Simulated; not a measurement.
**The vacancy V_O in SrO (Fm-3m) at charge +2**

How does the lattice of SrO (Fm-3m) respond to V_O at charge +2, and which states lie at the filling edge? The model is a cell of 54 host atoms with 1 O taken out.

Main program and level: unnamed code; plane-wave PAW DFT, r2SCAN; relaxation and single points of a defect supercell at fixed charge in a uniform background.

**1. The structure**

The cell holds 53 atoms: 27 Sr and 26 O. Cell: a = 10.947 Å, b = 10.947 Å, c = 10.947 Å, α = 60.0°, β = 60.0°, γ = 60.0°. It derives from SrO (space group Fm-3m). Nearest the centre at fractional (0.667, 0.667, 0.333): Sr27 at 2.58 Å, Sr31 at 2.58 Å, Sr43 at 2.58 Å, Sr33 at 2.58 Å, Sr45 at 2.58 Å, Sr49 at 2.58 Å, O46 at 3.65 Å, O48 at 3.65 Å. The cell carries charge +2.

Known beforehand: the electronic dielectric constant, 3.86, and the static one, 21.43, computed on the host (DFPT, PBEsol, on the r2SCAN cell), and a cell off the functional's own equilibrium shifts the ionic part.

The cell's shortest repeat is 10.9 Å.

**2. Relaxing the atoms, r2SCAN**

Each atom starts 0.05 Å or so off its site in a random direction: a symmetric start keeps its symmetry, and would miss off-centre moves and Jahn–Teller distortions. Forces are taken at one point at (¼, ¼, ¼). The cell holds 2 electrons fewer than the neutral one, with a uniform background that keeps it neutral on the whole.

Input file qp2.relax/input.yaml:

```yaml
crystal:
  lattice:
    - [0.0, 7.74040792, 7.74040792]
    - [7.74040792, 0.0, 7.74040792]
    - [7.74040792, 7.74040792, 0.0]
  atoms:
    - { symbol: Sr, position: [0.16666667, 0.16666667, 0.16666667] }
    - { symbol: O, position: [0.0, 0.0, 0.0] }
    - { symbol: Sr, position: [0.16666667, 0.16666667, 0.5] }
    - { symbol: O, position: [0.0, 0.0, 0.33333333] }
    - { symbol: Sr, position: [0.16666667, 0.16666667, 0.83333333] }
    - { symbol: O, position: [0.0, 0.0, 0.66666667] }
    - { symbol: Sr, position: [0.16666667, 0.5, 0.16666667] }
    - { symbol: O, position: [0.0, 0.33333333, 0.0] }
    - { symbol: Sr, position: [0.16666667, 0.5, 0.5] }
    - { symbol: O, position: [0.0, 0.33333333, 0.33333333] }
    - { symbol: Sr, position: [0.16666667, 0.5, 0.83333333] }
    - { symbol: O, position: [0.0, 0.33333333, 0.66666667] }
    - { symbol: Sr, position: [0.16666667, 0.83333333, 0.16666667] }
    - { symbol: O, position: [0.0, 0.66666667, 0.0] }
    - { symbol: Sr, position: [0.16666667, 0.83333333, 0.5] }
    - { symbol: O, position: [0.0, 0.66666667, 0.33333333] }
    - { symbol: Sr, position: [0.16666667, 0.83333333, 0.83333333] }
    - { symbol: O, position: [0.0, 0.66666667, 0.66666667] }
    - { symbol: Sr, position: [0.5, 0.16666667, 0.16666667] }
    - { symbol: O, position: [0.33333333, 0.0, 0.0] }
    - { symbol: Sr, position: [0.5, 0.16666667, 0.5] }
    - { symbol: O, position: [0.33333333, 0.0, 0.33333333] }
    - { symbol: Sr, position: [0.5, 0.16666667, 0.83333333] }
    - { symbol: O, position: [0.33333333, 0.0, 0.66666667] }
    - { symbol: Sr, position: [0.5, 0.5, 0.16666667] }
    - { symbol: O, position: [0.33333333, 0.33333333, 0.0] }
    - { symbol: Sr, position: [0.5, 0.5, 0.5] }
    - { symbol: O, position: [0.33333333, 0.33333333, 0.33333333] }
    - { symbol: Sr, position: [0.5, 0.5, 0.83333333] }
    - { symbol: O, position: [0.33333333, 0.33333333, 0.66666667] }
    - { symbol: Sr, position: [0.5, 0.83333333, 0.16666667] }
    - { symbol: O, position: [0.33333333, 0.66666667, 0.0] }
    - { symbol: Sr, position: [0.5, 0.83333333, 0.5] }
    - { symbol: O, position: [0.33333333, 0.66666667, 0.33333333] }
    - { symbol: Sr, position: [0.5, 0.83333333, 0.83333333] }
    - { symbol: O, position: [0.33333333, 0.66666667, 0.66666667] }
    - { symbol: Sr, position: [0.83333333, 0.16666667, 0.16666667] }
    - { symbol: O, position: [0.66666667, 0.0, 0.0] }
    - { symbol: Sr, position: [0.83333333, 0.16666667, 0.5] }
    - { symbol: O, position: [0.66666667, 0.0, 0.33333333] }
    - { symbol: Sr, position: [0.83333333, 0.16666667, 0.83333333] }
    - { symbol: O, position: [0.66666667, 0.0, 0.66666667] }
    - { symbol: Sr, position: [0.83333333, 0.5, 0.16666667] }
    - { symbol: O, position: [0.66666667, 0.33333333, 0.0] }
    - { symbol: Sr, position: [0.83333333, 0.5, 0.5] }
    - { symbol: O, position: [0.66666667, 0.33333333, 0.33333333] }
    - { symbol: Sr, position: [0.83333333, 0.5, 0.83333333] }
    - { symbol: O, position: [0.66666667, 0.33333333, 0.66666667] }
    - { symbol: Sr, position: [0.83333333, 0.83333333, 0.16666667] }
    - { symbol: O, position: [0.66666667, 0.66666667, 0.0] }
    - { symbol: Sr, position: [0.83333333, 0.83333333, 0.5] }
    - { symbol: Sr, position: [0.83333333, 0.83333333, 0.83333333] }
    - { symbol: O, position: [0.66666667, 0.66666667, 0.66666667] }
  host:
    repeats: [3, 3, 3]
    atoms:
      - { symbol: Sr, position: [0.5, 0.5, 0.5] }
      - { symbol: O, position: [0.0, 0.0, 0.0] }
total_charge: 2
basis:
  ecutwfc: 500
  xc_grid: 2
hamiltonian:
  xc: r2scan
  pseudopotentials: { kind: paw, paw: { folder: soft_1 } }
kpoints:
  mp_grid: { grid: [1, 1, 1], shift: [0.25, 0.25, 0.25] }
scf:
  occupations: { method: fixed }
  max_iter: 60
output:
  forces: true
  charged_corrections:
    epsilon: 3.86
    static_epsilon: 21.43
    defect_position: [0.666667, 0.666667, 0.333333]
relax:
  f_tol: 0.02
  max_steps: 80
  random_displacement: { amplitude: 0.05, seed: 175 }
checkpoint:
  write: "../qp2.relax.run"
  compress: false
  write_wavefunctions: true
  write_every: 100000
```

Launch:

```
$ dft run input.yaml --threads 8 --pin off --max-ram 15073MiB --backend cpu --events-out ev --progress --plain --runs-dir out
```

Numbers of over 12 decimals in the logs are rounded to 6 here.

The program printed:

```text
[... repeated set-up lines and file paths are left out, and long positions are rounded to six places ...]
Engine: dft, x86_64-unknown-linux-gnu
Pseudopotentials: kind: paw
Pseudopotential: Sr, paw, valence charge 10, recommended cutoff 500 eV (meta_gga), soft_1/Sr.paw
Pseudopotential: O, paw, valence charge 6, recommended cutoff 500 eV (meta_gga), soft_1/O.paw
Functional definition: r2SCAN
  parameter k0 = 0.174
  parameter k1 = 0.065
  parameter a1 = 4.9479
  exchange = r2scan_x(k0 = k0, k1 = k1, a1 = a1)
  correlation = r2scan_c
Crystal: 53 atoms, lattice volume = 927.516 Å³
Basis set: ecut = 500 eV, 23505 PW (Γ), exchange–correlation on 160×160×160 points (8 copies of the dense FFT grid, shifted against one another)
Bands: 265, of which v1, the nominal top of the filled ones, is band 212 counted from 1 (211 counted from 0)
Symmetry: 1 space group operations
k-points: 1
Non-local potential: Sr, projectors of the file, l = 0: 3, l = 1: 2, l = 2: 2
Non-local potential: O, projectors of the file, l = 0: 2, l = 1: 2, l = 2: 1
PAW form: soft (Blöchl's): semilocal exchange-correlation on the pseudo side does not see the compensation charge
PAW frozen core: Sr, regenerated for the run's functional (the file was generated under x = pbe(κ = 0.804, μ = 0.219515), c = pbe(β = 0.066725))
PAW frozen core: O, regenerated for the run's functional (the file was generated under x = pbe(κ = 0.804, μ = 0.219515), c = pbe(β = 0.066725))
PAW one-centre angular grid: Sr, 302 points (default); XC on 160 Gauss nodes
PAW one-centre angular grid: O, 302 points (default); XC on 160 Gauss nodes
Initial density: superposition of atomic densities (chi_scale 0.1, normalization cell, long waves kept (reshape's long-wave potential 0.32 eV rms))
Initial wavefunctions: pseudopotential atomic-orbital guess
Functional: x = r2scan, c = r2scan; τ floored in thin density (d = 2e-4 eV/Å³)
SCF iter   1: F=—  HF=-110876.826049 eV  |F-HF|=—  |Δ(HF+E_count)|=         —  Δρ=7.06e-2  dr2=3.86e1  dr2_τ=1.86e0  ethr=3.10e-3  ⟨swp⟩=15.0  Hψ=1803  notcnv=0  defer=51
preconditioner: auto → Resta (q_TF=auto, 2.395 Å⁻¹)  ε∞=3.1  [insulator: Δε(μ)=0.733 eV  Ē_g=16.100 eV  n_scr=180 (ndim 8)  ℏωp=23.5 eV  f_vac=0.000  ε∞_Penn≈3.1]
SCF iter   2: F=—  HF=-110875.893015 eV  |F-HF|=—  |Δ(HF+E_count)|=   9.33e-1  Δρ=3.06e-2  dr2=1.20e1  dr2_τ=1.25e0  ethr=3.10e-3  ⟨swp⟩=4.0  Hψ=661  notcnv=0  defer=49
SCF iter   3: F=—  HF=-110875.299640 eV  |F-HF|=—  |Δ(HF+E_count)|=   5.93e-1  Δρ=1.66e-2  dr2=2.76e0  dr2_τ=1.76e-1  ethr=2.84e-3  ⟨swp⟩=5.0  Hψ=308  notcnv=0  defer=52
SCF iter   4: F=—  HF=-110876.016589 eV  |F-HF|=—  |Δ(HF+E_count)|=   7.17e-1  Δρ=6.34e-3  dr2=4.13e-1  dr2_τ=2.86e-2  ethr=6.50e-4  ⟨swp⟩=5.0  Hψ=378  notcnv=0  defer=52
SCF iter   5: F=—  HF=-110876.037246 eV  |F-HF|=—  |Δ(HF+E_count)|=   2.07e-2  Δρ=3.19e-3  dr2=9.49e-2  dr2_τ=1.01e-2  ethr=9.74e-5  ⟨swp⟩=5.0  Hψ=465  notcnv=0  defer=52
SCF iter   6: F=—  HF=-110876.024925 eV  |F-HF|=—  |Δ(HF+E_count)|=   1.23e-2  Δρ=5.74e-4  dr2=2.79e-3  dr2_τ=2.17e-4  ethr=2.24e-5  ⟨swp⟩=4.0  Hψ=392  notcnv=0  defer=51
SCF iter   7: F=—  HF=-110876.028643 eV  |F-HF|=—  |Δ(HF+E_count)|=   3.72e-3  Δρ=3.20e-4  dr2=9.37e-4  dr2_τ=8.44e-5  ethr=6.57e-7  ⟨swp⟩=5.0  Hψ=453  notcnv=0  defer=52
SCF iter   8: F=—  HF=-110876.028631 eV  |F-HF|=—  |Δ(HF+E_count)|=   1.24e-5  Δρ=1.58e-4  dr2=2.41e-4  dr2_τ=2.19e-5  ethr=2.21e-7  ⟨swp⟩=2.0  Hψ=398  notcnv=0  defer=51
SCF iter   9: F=—  HF=-110876.028620 eV  |F-HF|=—  |Δ(HF+E_count)|=   1.05e-5  Δρ=3.25e-5  dr2=1.17e-5  dr2_τ=8.28e-7  ethr=5.69e-8  ⟨swp⟩=2.0  Hψ=394  notcnv=0  defer=51
SCF iter  10: F=-110876.028621 eV  HF=-110876.028624 eV  |F-HF|=3.73e-6  |Δ(HF+E_count)|=   4.25e-6  Δρ=2.49e-5  dr2=5.89e-6  dr2_τ=4.88e-7  ethr=2.36e-9  ⟨swp⟩=5.0  Hψ=936  notcnv=0
SCF 1 converged in 10 iterations: F = -110876.028621 eV  dr2 = 5.89e-6
  greatest PAW one-centre occupation: 0.989 electrons in one spin orbital (limit 2), on the Sr atom at site 14 (counted from 0), in its partial waves of l = 0
relax step   1: F+E_penalty+E_count = -110876.02862061 eV  Δ(F+E_penalty+E_count) = +0.000e0 eV  max|allowed force component| = 2.271e0 eV/Å  Δτ_max = 0.0000 Å  (10 SCF iters, dr2 threshold 1.00e-5 eV, accepted)
[... the SCF cycles and remarks between the steps are left out from here to the last step ...]
relax step   2: F+E_penalty+E_count = -110877.87365768 eV  Δ(F+E_penalty+E_count) = -1.845e0 eV  max|allowed force component| = 5.018e-1 eV/Å  Δτ_max = 0.1995 Å  (7 SCF iters, dr2 threshold 1.00e-4 eV, accepted)
relax step   3: F+E_penalty+E_count = -110878.06037799 eV  Δ(F+E_penalty+E_count) = -1.867e-1 eV  max|allowed force component| = 1.941e-2 eV/Å  Δτ_max = 0.0600 Å  (6 SCF iters, dr2 threshold 1.57e-5 eV, accepted)
iter 1 solved again at ethr=9.90e-10 eV; its pass at ethr=3.10e-3 eV (dr2=4.20e-6 eV) is discarded
SCF iter   1: F=—  HF=-110878.060379 eV  |F-HF|=—  |Δ(HF+E_count)|=         —  Δρ=2.53e-5  dr2=4.20e-6  dr2_τ=5.17e-7  ethr=9.90e-10  ⟨swp⟩=1.0  Hψ=719  notcnv=0  defer=50
SCF iter   2: F=—  HF=-110878.060380 eV  |F-HF|=—  |Δ(HF+E_count)|=   2.07e-7  Δρ=1.12e-5  dr2=7.77e-7  dr2_τ=1.57e-7  ethr=9.90e-10  ⟨swp⟩=2.0  Hψ=401  notcnv=0  defer=50
SCF iter   3: F=—  HF=-110878.060380 eV  |F-HF|=—  |Δ(HF+E_count)|=   2.24e-7  Δρ=5.96e-6  dr2=2.35e-7  dr2_τ=2.19e-8  ethr=1.83e-10  ⟨swp⟩=2.0  Hψ=400  notcnv=0  defer=50
SCF iter   4: F=-110878.060380 eV  HF=-110878.060380 eV  |F-HF|=1.30e-8  |Δ(HF+E_count)|=   1.86e-7  Δρ=1.65e-6  dr2=2.37e-8  dr2_τ=1.81e-9  ethr=2.36e-11  ⟨swp⟩=4.0  Hψ=842  notcnv=0
SCF 4 converged in 4 iterations: F = -110878.060380 eV  dr2 = 2.37e-8
relax step   4: F+E_penalty+E_count = -110878.06037996 eV  Δ(F+E_penalty+E_count) = -1.966e-6 eV  max|allowed force component| = 1.908e-2 eV/Å  Δτ_max = 0.0000 Å  (4 SCF iters, accepted)
NSCF: frozen V_eff on 1 k-points
the band table was solved once a step of the walk had ended and its energy, with any forces and stress, was formed, with the checks that follow a solve (1395 applications of the Hamiltonian). They found nothing against the state; [...]
iter 1 solved again at ethr=5.62e-12 eV; its pass at ethr=3.10e-3 eV (dr2=2.38e-8 eV) is discarded
SCF iter   1: F=—  HF=-110878.060380 eV  |F-HF|=—  |Δ(HF+E_count)|=         —  Δρ=1.65e-6  dr2=2.37e-8  dr2_τ=1.80e-9  ethr=5.62e-12  ⟨swp⟩=2.0  Hψ=920  notcnv=0
SCF iter   2: F=-110878.060380 eV  HF=-110878.060380 eV  |F-HF|=6.08e-9  |Δ(HF+E_count)|=   9.37e-9  Δρ=1.01e-6  dr2=9.73e-9  dr2_τ=4.68e-10  ethr=5.59e-12  ⟨swp⟩=3.0  Hψ=630  notcnv=0
SCF 5 converged in 2 iterations: F = -110878.060380 eV  dr2 = 9.73e-9
NSCF: frozen V_eff on 1 k-points
the band table was solved once a step of the walk had ended and its energy, with any forces and stress, was formed, with the checks that follow a solve (939 applications of the Hamiltonian). They found nothing against the state; [...]
SCF converged after 2 iterations
Free energy (F): -110878.060380 eV
Harris-Foulkes:  -110878.060380 eV  (|F-HF|=6.08e-9)
Internal energy: -110878.060380 eV  (E = F + TS)
E sigma→0 (E₀):  -110878.060380 eV
Fermi energy:    7.495210 eV
--- Per-component energies (eV) ---
  E_band       = -1944.110899
  E_kinetic    = 10755.668517
  E_local      = -24326.895003  (includes V_loc(G=0)·N_el)
  E_nonlocal   = 7616.167380
  E_hartree    = 6620.796922
  E_xc         = -6338.851521
  E_vxc        = -7319.032366  (∫ρ·V_xc dr)
  E_paw        = -77493.913448  (= ΣΔE_a)
  E_vpaw       = -2331.006480  (= ΣTr[D̂ρ^β])
  E_aug_tail   = 0.007134  (compensation charges beyond the density's cutoff)
  E_vtau       = 419.385494  (kinetic-family band-sum trace: ∫τ·v_τ [+ j·A + Jᵃ·Aᵃ] dr)
  E_ewald      = -27706.266915
  E_core_change = -4.773447  (= ΣΔE_core)
  E_smearing   = -0.000000  (= −TS)
  E_closure    = 0.000000  (closes the sum)
  E_deformation_potential = 36.950316  (in the stress; not in F)
  Σ components = -110878.060380   (vs F -110878.060380, Δ=0.00e0)
--- Forces (eV/Å), atoms counted from 1 ---
  atom   1  Sr     0.00108998    -0.00567552     0.00294049
  atom   2  O     -0.00021559     0.00862895    -0.00952512
  [... 24 atoms left out ...]
  atom  27  Sr     0.00334302     0.00136100     0.00023113
  [... 3 atoms left out ...]
  atom  31  Sr     0.00280374     0.00257665     0.00509527
  [... 1 atom left out ...]
  atom  33  Sr     0.00389215    -0.00260100    -0.00317091
  [... 2 atoms left out ...]
  atom  36  O     -0.00328823     0.00228054    -0.00328238
  [... 3 atoms left out ...]
  atom  40  O     -0.00005261    -0.00071359     0.00153668
  [... 2 atoms left out ...]
  atom  43  Sr    -0.00209898     0.00272800     0.00489732
  [... 1 atom left out ...]
  atom  45  Sr    -0.00497442     0.00261307     0.00258540
  [... 2 atoms left out ...]
  atom  48  O     -0.00164784     0.00340351    -0.00949463
  atom  49  Sr    -0.00075111    -0.00906261     0.00067988
  [... 3 atoms left out ...]
  atom  53  O     -0.00179951    -0.00080801    -0.00520728
  max |Σ_I F_I| component: 6.63e-3 eV/Å
--- Charged-cell corrections in eV (Makov–Payne, q = +2.000 e, ε = 21.430) ---
  F (periodic)     = -110878.060380  (uncorrected; the corrections below are reported, never added to it)
  E_corr1          = +0.398008  (monopole, q²α_M/2εL)
  F Makov-Payne    = -110877.662372  (F + E_corr1; no measured alignment; for a localised charge, not one spread in a band: unchecked)
  no potential alignment in this run, which stands beside a crystal: run the host's input off dft write-host-input, and read the two finished runs by dft place-levels (neither reads a slab, a wire or a sheet, whose cell leaves a vacuum)
--- Band table (eV) ---
  k-point 0: bands = ["-26.0295", "-26.0055", "-26.0025", "-26.0014", [... 257 left out ...] "15.5020", "15.5026", "15.5202", "15.5517"]
--- Relaxed structure (4 steps of the walk, 4 accepted, 0 SCFs on fresh bases) ---
  F+E_penalty+E_count = -110878.06037996 eV   max|allowed force component| = 1.908e-2 eV/Å
  atoms:
    - { symbol: Sr, position: [0.166133, 0.166382, 0.168289] }
    - { symbol: O, position: [-0.000534, -2.7099455478809772e-5, 0.000404] }
    [... 24 atoms left out ...]
    - { symbol: Sr, position: [0.487091, 0.487457, 0.512837] }
    [... 3 atoms left out ...]
    - { symbol: Sr, position: [0.487082, 0.845574, 0.154639] }
    [... 1 atom left out ...]
    - { symbol: Sr, position: [0.487129, 0.845472, 0.512759] }
    [... 2 atoms left out ...]
    - { symbol: O, position: [0.338239, 0.666581, 0.661620] }
    [... 3 atoms left out ...]
    - { symbol: O, position: [0.666093, -0.005744, 0.333775] }
    [... 2 atoms left out ...]
    - { symbol: Sr, position: [0.845060, 0.487451, 0.154810] }
    [... 1 atom left out ...]
    - { symbol: Sr, position: [0.845110, 0.487383, 0.512851] }
    [... 2 atoms left out ...]
    - { symbol: O, position: [0.666183, 0.338900, 0.661413] }
    - { symbol: Sr, position: [0.845254, 0.845391, 0.154754] }
    [... 3 atoms left out ...]
    - { symbol: O, position: [0.666173, 0.666565, 0.661552] }
```

The job ended after 47 s (8 threads of Intel Xeon Platinum 8375C at 2.90GHz (Ice Lake), shared host; peak memory 2.3 GiB).

Relaxation path:

| step | energy less that of the first step (eV) | largest force component (eV/Å) |
| --- | --- | --- |
| 1 | 0.0000 | 2.2714 |
| 2 | -1.8450 | 0.5018 |
| 3 | -2.0318 | 0.0194 |
| 4 | -2.0318 | 0.0191 |

The atoms that moved most (Å, from the sites as typed, ahead of the random displacement, the mean shift of all atoms taken out):

| atom | dx | dy | dz | length |
| --- | --- | --- | --- | --- |
| Sr31 | 0.000 | -0.192 | 0.000 | 0.192 |
| Sr45 | 0.000 | 0.192 | -0.001 | 0.192 |
| Sr49 | -0.001 | 0.001 | 0.191 | 0.191 |
| Sr27 | 0.000 | 0.000 | -0.191 | 0.191 |
| Sr33 | 0.191 | 0.000 | 0.000 | 0.191 |
| Sr43 | -0.191 | 0.000 | -0.001 | 0.191 |
| O48 | 0.001 | -0.043 | 0.045 | 0.063 |
| O34 | 0.001 | 0.043 | 0.044 | 0.061 |

The largest force component ends at 0.0191 eV/Å, within the tolerance of 0.02 eV/Å. The energy fell by 2.03 eV, counted from the randomly displaced start.

The atoms nearest to the centre after the run:

| atom | distance (Å) |
| --- | --- |
| Sr49 | 2.766 |
| Sr43 | 2.769 |
| Sr45 | 2.771 |
| Sr33 | 2.773 |
| Sr31 | 2.773 |
| Sr27 | 2.777 |
| O14 | 3.583 |
| O16 | 3.584 |
| O40 | 3.585 |
| O10 | 3.586 |
| O38 | 3.586 |
| O50 | 3.588 |
| O53 | 3.590 |
| O48 | 3.590 |
| O22 | 3.590 |
| O46 | 3.591 |

(Continued in part 2 of 2.)

[Logs are printed without paths, hosts, clocks, repeated set-up lines and the standing remarks that a program may print on its own settings, such as how far it seeks lower states.]

[Hosts, paths, dates, database ids (printed as entryN), source tags and the programs' standing remarks are cut or masked in the printed files.]

[A defect's name tells the site on which it was built; relaxed atoms can leave that site.]

[For some hosts the program warned that the k-mesh of the response run may be too coarse for force constants and the static dielectric constant; such warnings are not shown here.]
